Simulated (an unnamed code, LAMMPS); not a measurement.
# A vacancy of Se at several sites of Zn39S26Se13 with crystalline order left by the classical run (78 atoms)

At which site of Zn39S26Se13 with crystalline order left by the classical run (78 atoms) does a vacancy of Se cost least, and what about the site decides it?

Program: the unnamed code. Level of theory: Kohn-Sham DFT, PBE, PAW (set soft_2, large core), plane waves. Results are calculated unless marked as measured.

## (1) Set-up

The cell holds 78 atoms: 39 Zn, 26 S and 13 Se. Its edges and angles: a = 11.800 Å, b = 11.800 Å, c = 11.800 Å, α = 90.0°, β = 90.0°, γ = 90.0°. 78 atoms (39 Zn, 26 S, 13 Se) placed at random at 4.46 g/cm³, melted at 2500 K for 10 ps at fixed volume with the Stillinger-Weber II-VI potential (Zhou et al., Phys. Rev. B 88, 085309 (2013)). Quenched from 2500 K to 300 K at 10 K/ps and fixed volume, held 5 ps, then minimised at fixed cell.

What the set-up can't give: The quench rate of 10 K/ps far exceeds what a furnace or splat quench reaches, so expect more defects and frozen-in strain than in a real sample. The network of bonds at the start is that of the classical potential that made the cell, and needn't be the one that DFT or experiment would give. Sampling is at Γ alone, for a cell whose shortest periodic width is 12 Å.

## (2) Single point at the start

A single point comes first, to see the forces before anything moves.

The input, input.yaml:

```yaml
crystal:
  lattice:
    - [11.8, 0.0, 0.0]
    - [0.0, 11.8, 0.0]
    - [0.0, 0.0, 11.8]
  atoms:
    - { symbol: Zn, position: [0.86208, 0.20968, 0.01868] }
    - { symbol: Zn, position: [0.40039, 0.89868, 0.22253] }
    - { symbol: Zn, position: [0.54958, 0.99691, 0.49298] }
    - { symbol: Zn, position: [0.60263, 0.37096, 0.92161] }
    - { symbol: Zn, position: [0.27688, 0.15229, 0.3942] }
    - { symbol: Zn, position: [0.92654, 0.77962, 0.1498] }
    - { symbol: Zn, position: [0.57752, 0.19065, 0.20001] }
    - { symbol: Zn, position: [0.33248, 0.53046, 0.80842] }
    - { symbol: Zn, position: [0.89643, 0.57636, 0.44895] }
    - { symbol: Zn, position: [0.98862, 0.13089, 0.5762] }
    - { symbol: Zn, position: [0.658, 0.7437, 0.32937] }
    - { symbol: Zn, position: [0.4185, 0.08558, 0.93628] }
    - { symbol: Zn, position: [0.23585, 0.79751, 0.94762] }
    - { symbol: Zn, position: [0.08247, 0.65564, 0.29203] }
    - { symbol: Zn, position: [0.30579, 0.32653, 0.09389] }
    - { symbol: Zn, position: [0.70939, 0.10909, 0.76057] }
    - { symbol: Zn, position: [0.3653, 0.71514, 0.53235] }
    - { symbol: Zn, position: [0.25756, 0.53936, 0.38659] }
    - { symbol: Zn, position: [0.07378, 0.68317, 0.70339] }
    - { symbol: Zn, position: [0.01236, 0.31014, 0.29028] }
    - { symbol: Zn, position: [0.25664, 0.977, 0.67569] }
    - { symbol: Zn, position: [0.75626, 0.48342, 0.17662] }
    - { symbol: Zn, position: [0.09101, 0.88301, 0.41296] }
    - { symbol: Zn, position: [0.63084, 0.55638, 0.62915] }
    - { symbol: Zn, position: [0.52133, 0.67553, 0.03365] }
    - { symbol: Zn, position: [0.83023, 0.03104, 0.31022] }
    - { symbol: Zn, position: [0.11514, 0.04845, 0.11886] }
    - { symbol: Zn, position: [0.15174, 0.23291, 0.84275] }
    - { symbol: Zn, position: [0.49311, 0.42896, 0.38232] }
    - { symbol: Zn, position: [0.68105, 0.94029, 0.03708] }
    - { symbol: Zn, position: [0.04729, 0.49544, 0.98172] }
    - { symbol: Zn, position: [0.8065, 0.84868, 0.59839] }
    - { symbol: Zn, position: [0.16255, 0.40674, 0.5763] }
    - { symbol: Zn, position: [0.78751, 0.65522, 0.87906] }
    - { symbol: Zn, position: [0.53061, 0.82896, 0.77176] }
    - { symbol: Zn, position: [0.73602, 0.29063, 0.46807] }
    - { symbol: Zn, position: [0.43946, 0.25749, 0.66343] }
    - { symbol: Zn, position: [0.97277, 0.95186, 0.85202] }
    - { symbol: Zn, position: [0.88308, 0.39044, 0.73591] }
    - { symbol: S, position: [0.04503, 0.28732, 0.68551] }
    - { symbol: S, position: [0.66962, 0.54188, 0.00405] }
    - { symbol: S, position: [0.05743, 0.46275, 0.40796] }
    - { symbol: S, position: [0.36747, 0.45804, 0.22995] }
    - { symbol: S, position: [0.823, 0.64707, 0.27213] }
    - { symbol: S, position: [0.42622, 0.88801, 0.61501] }
    - { symbol: S, position: [0.40186, 0.71083, 0.87292] }
    - { symbol: S, position: [0.58346, 0.99444, 0.87157] }
    - { symbol: S, position: [0.95248, 0.55964, 0.81703] }
    - { symbol: S, position: [0.69303, 0.72523, 0.71627] }
    - { symbol: S, position: [0.48167, 0.24831, 0.03412] }
    - { symbol: S, position: [0.74378, 0.0972, 0.14131] }
    - { symbol: S, position: [0.02611, 0.11562, 0.95225] }
    - { symbol: S, position: [0.13593, 0.85576, 0.78694] }
    - { symbol: S, position: [0.31632, 0.1404, 0.77499] }
    - { symbol: S, position: [0.99572, 0.94104, 0.24541] }
    - { symbol: S, position: [0.71656, 0.90697, 0.42839] }
    - { symbol: S, position: [0.76649, 0.27489, 0.85666] }
    - { symbol: S, position: [0.89753, 0.1915, 0.40793] }
    - { symbol: S, position: [0.21726, 0.40328, 0.92806] }
    - { symbol: S, position: [0.65237, 0.34994, 0.29536] }
    - { symbol: S, position: [0.23778, 0.58744, 0.63996] }
    - { symbol: S, position: [0.57654, 0.82144, 0.16124] }
    - { symbol: S, position: [0.79063, 0.45349, 0.56993] }
    - { symbol: S, position: [0.15651, 0.04157, 0.51544] }
    - { symbol: S, position: [0.87181, 0.01328, 0.69292] }
    - { symbol: Se, position: [0.6111, 0.16884, 0.58948] }
    - { symbol: Se, position: [0.29534, 0.9625, 0.05638] }
    - { symbol: Se, position: [0.92583, 0.38127, 0.11471] }
    - { symbol: Se, position: [0.45385, 0.06883, 0.32436] }
    - { symbol: Se, position: [0.10023, 0.67469, 0.06735] }
    - { symbol: Se, position: [0.53556, 0.61988, 0.45626] }
    - { symbol: Se, position: [0.34071, 0.31904, 0.49611] }
    - { symbol: Se, position: [0.35012, 0.64036, 0.14612] }
    - { symbol: Se, position: [0.18142, 0.21312, 0.22172] }
    - { symbol: Se, position: [0.27135, 0.78646, 0.35853] }
    - { symbol: Se, position: [0.8442, 0.83341, 0.96954] }
    - { symbol: Se, position: [0.50539, 0.43332, 0.75022] }
    - { symbol: Se, position: [0.97542, 0.74927, 0.53347] }
kpoints:
  mp_grid: { grid: [1, 1, 1] }
hamiltonian:
  xc: pbe
  pseudopotentials: { kind: paw, core: large }
scf:
  occupations: { method: gaussian, width: 0.025 }
output:
  forces: true
```

On the command line:

```bash
$ dft run input.yaml --threads 4 --pin off --max-ram 8192MiB --backend cpu --events-out ev --progress --plain --runs-dir out
```

Numbers of over 12 decimals in the logs are rounded to 6 here.

The program printed:

```text
Engine: dft, x86_64-unknown-linux-gnu
Pseudopotentials: kind: paw
Pseudopotential: Zn, paw, valence charge 12, recommended cutoff 420 eV (normal), Zn.paw
Pseudopotential: S, paw, valence charge 6, recommended cutoff 420 eV (normal), S.paw
Pseudopotential: Se, paw, valence charge 6, recommended cutoff 420 eV (normal), Se.paw#standard-large-core
[... 5 lines on functional and potentials left out ...]
Crystal: 78 atoms, lattice volume = 1643.032 Å³
Basis set: ecut = 420 eV, 31967 PW (Γ), exchange–correlation on 160×160×160 points (8 copies of the dense FFT grid, shifted against one another)
Bands: 429, of which v1, the nominal top of the filled ones, is band 351 counted from 1 (350 counted from 0)
Symmetry: 1 space group operations
Space group: P1 (ITA 1), of the structure as read, at distance tolerance 1.2e-4 Å
k-points: 1
[... 7 lines on functional and potentials left out ...]
Initial density: superposition of atomic densities (chi_scale 0.1, normalization cell, long waves kept (reshape's long-wave potential 0.15 eV rms))
Initial wavefunctions: pseudopotential atomic-orbital guess
Functional: x = pbe(κ = 0.804, μ = 0.219515), c = pbe(β = 0.066725)
SCF iter   1: F=—  HF=-186467.994337 eV  |F-HF|=—  |Δ(HF+E_count)|=         —  Δρ=3.78e-2  dr2=1.60e1  ethr=3.10e-3  ⟨swp⟩=8.0  Hψ=2054  notcnv=0  defer=47
preconditioner: auto → Resta (q_TF=auto, 2.368 Å⁻¹)  ε∞=6.2  [insulator: Δε(μ)=0.576 eV  Ē_g=10.613 eV  σ=0.025 eV  W_gap=1.00  n_scr=364 (ndim 8)  ℏωp=24.3 eV  f_vac=0.004  D(μ)=0.00/eV (n_scr^D=0)  ε∞_Penn≈6.2]
SCF iter   2: F=—  HF=-186464.571978 eV  |F-HF|=—  |Δ(HF+E_count)|=    3.42e0  Δρ=1.52e-2  dr2=3.35e0  ethr=2.28e-3  ⟨swp⟩=2.0  Hψ=811  notcnv=0  defer=73
SCF iter   3: F=—  HF=-186464.096881 eV  |F-HF|=—  |Δ(HF+E_count)|=   4.75e-1  Δρ=1.04e-2  dr2=1.18e0  ethr=4.77e-4  ⟨swp⟩=3.0  Hψ=679  notcnv=0  defer=73
SCF iter   4: F=—  HF=-186463.769887 eV  |F-HF|=—  |Δ(HF+E_count)|=   3.27e-1  Δρ=3.07e-3  dr2=1.24e-1  ethr=1.68e-4  ⟨swp⟩=2.0  Hψ=811  notcnv=0  defer=73
SCF iter   5: F=—  HF=-186463.808796 eV  |F-HF|=—  |Δ(HF+E_count)|=   3.89e-2  Δρ=7.96e-4  dr2=1.53e-2  ethr=1.77e-5  ⟨swp⟩=3.0  Hψ=1013  notcnv=0  defer=50
automatic band count: iteration 5 solves 406 bands in place of 429: the levels show a gap, and the empty bands left out lie too high to hold charge; the band table lists the bands solved (type scf.n_extra_bands for more)
SCF iter   6: F=—  HF=-186463.819047 eV  |F-HF|=—  |Δ(HF+E_count)|=   1.03e-2  Δρ=5.28e-4  dr2=3.96e-3  ethr=2.18e-6  ⟨swp⟩=2.0  Hψ=711  notcnv=0  defer=50
SCF iter   7: F=—  HF=-186463.819559 eV  |F-HF|=—  |Δ(HF+E_count)|=   5.12e-4  Δρ=2.39e-4  dr2=1.03e-3  ethr=5.64e-7  ⟨swp⟩=3.0  Hψ=670  notcnv=0  defer=50
SCF iter   8: F=—  HF=-186463.820534 eV  |F-HF|=—  |Δ(HF+E_count)|=   9.76e-4  Δρ=8.97e-5  dr2=2.43e-4  ethr=1.47e-7  ⟨swp⟩=3.0  Hψ=1126  notcnv=0  defer=50
SCF iter   9: F=—  HF=-186463.820738 eV  |F-HF|=—  |Δ(HF+E_count)|=   2.04e-4  Δρ=2.60e-5  dr2=1.07e-5  ethr=3.46e-8  ⟨swp⟩=2.0  Hψ=707  notcnv=0  defer=50
SCF iter  10: F=—  HF=-186463.820703 eV  |F-HF|=—  |Δ(HF+E_count)|=   3.50e-5  Δρ=2.20e-5  dr2=6.45e-6  ethr=1.53e-9  ⟨swp⟩=3.0  Hψ=1017  notcnv=0  defer=50
SCF iter  11: F=—  HF=-186463.820703 eV  |F-HF|=—  |Δ(HF+E_count)|=   5.78e-7  Δρ=1.38e-5  dr2=2.35e-6  ethr=9.19e-10  ⟨swp⟩=2.0  Hψ=668  notcnv=0  defer=50
SCF iter  12: F=—  HF=-186463.820703 eV  |F-HF|=—  |Δ(HF+E_count)|=   4.69e-7  Δρ=3.24e-6  dr2=2.92e-7  ethr=3.34e-10  ⟨swp⟩=2.0  Hψ=707  notcnv=0  defer=50
SCF iter  13: F=-186463.820704 eV  HF=-186463.820704 eV  |F-HF|=2.88e-8  |Δ(HF+E_count)|=   3.49e-7  Δρ=1.80e-6  dr2=8.74e-8  ethr=1.42e-11  ⟨swp⟩=5.0  Hψ=1737  notcnv=0
SCF 1 converged in 13 iterations: F = -186463.820704 eV  dr2 = 8.74e-8
  greatest PAW one-centre occupation: 0.986 electrons in one spin orbital (limit 2), on the Zn atom at site 17 (counted from 0), in its partial waves of l = 2
SCF converged after 13 iterations
Free energy (F): -186463.820704 eV
Harris-Foulkes:  -186463.820704 eV  (|F-HF|=2.88e-8)
Internal energy: -186463.820704 eV  (E = F + TS)
E sigma→0 (E₀):  -186463.820704 eV
Fermi energy:    6.876736 eV
--- Per-component energies (eV) ---
  E_band       = -8.022588
  E_kinetic    = 9190.690374
  E_local      = -81469.538716  (includes V_loc(G=0)·N_el)
  E_nonlocal   = 25399.567719
  E_hartree    = 33985.764712
  E_xc         = -10341.503333
  E_vxc        = -5348.027513  (∫ρ·V_xc dr)
  E_paw        = -115572.424612  (= ΣΔE_a)
  E_vpaw       = -15752.282301  (= ΣTr[D̂ρ^β])
  E_aug_tail   = -0.013984  (compensation charges beyond the density's cutoff)
  E_ewald      = -47656.362864
  E_smearing   = -0.000000  (= −TS)
  E_closure    = 0.000000  (closes the sum)
  Σ components = -186463.820704   (vs F -186463.820704, Δ=0.00e0)
--- Forces (eV/Å), atoms counted from 1 ---
  atom   1  Zn    -0.05703848    -0.12726724     0.01297283
  atom   2  Zn     0.13036527    -0.30621998     0.03792485
  atom   3  Zn    -0.01959851    -0.17135901    -0.01798677
  atom   4  Zn     0.03849794    -0.01375899     0.09303530
  atom   5  Zn    -0.10904877    -0.27900324     0.02059684
  atom   6  Zn     0.44075953    -0.21512475    -0.25436860
  atom   7  Zn     0.04758237    -0.02979329    -0.07043122
  atom   8  Zn     0.04891151     0.10914976     0.19423232
  atom   9  Zn    -0.09760892    -0.07689409     0.06419541
  atom  10  Zn    -0.01610877    -0.06635193    -0.11033223
  atom  11  Zn     0.00039641     0.22461613    -0.17654864
  atom  12  Zn     0.11412717     0.04320201    -0.10719756
  atom  13  Zn     0.04512553    -0.16735612    -0.05223949
  atom  14  Zn     0.44280350     0.13368342    -0.52673908
[...]
atom  77  Se    -0.00775945     0.07594556    -0.00687459
  atom  78  Se    -0.01407683    -0.05519871    -0.06894712
  max |Σ_I F_I| component: 1.67e-5 eV/Å
```

It took 24 s on 4 threads of Intel Xeon Platinum 8488C (Sapphire Rapids), shared host; peak memory 2.2 GiB; 77 s of CPU time.

Reading the cycles: dr2 is the Hartree energy of the density residual (eV), the measure of convergence; HF is the Harris–Foulkes estimate of the energy, which meets the free energy F at convergence.

The program notes that potentials were chosen by core size.

The r.m.s. force at the start is 0.25 eV/Å.

(Part 1 of 3 ends here.)

[Logs are printed without paths, hosts, clocks, repeated set-up lines and the standing remarks that a program may print on its own settings, such as how far it seeks lower states.]

[Hosts, paths, dates, database ids (printed as entryN), source tags and the programs' standing remarks are cut or masked in the printed files.]
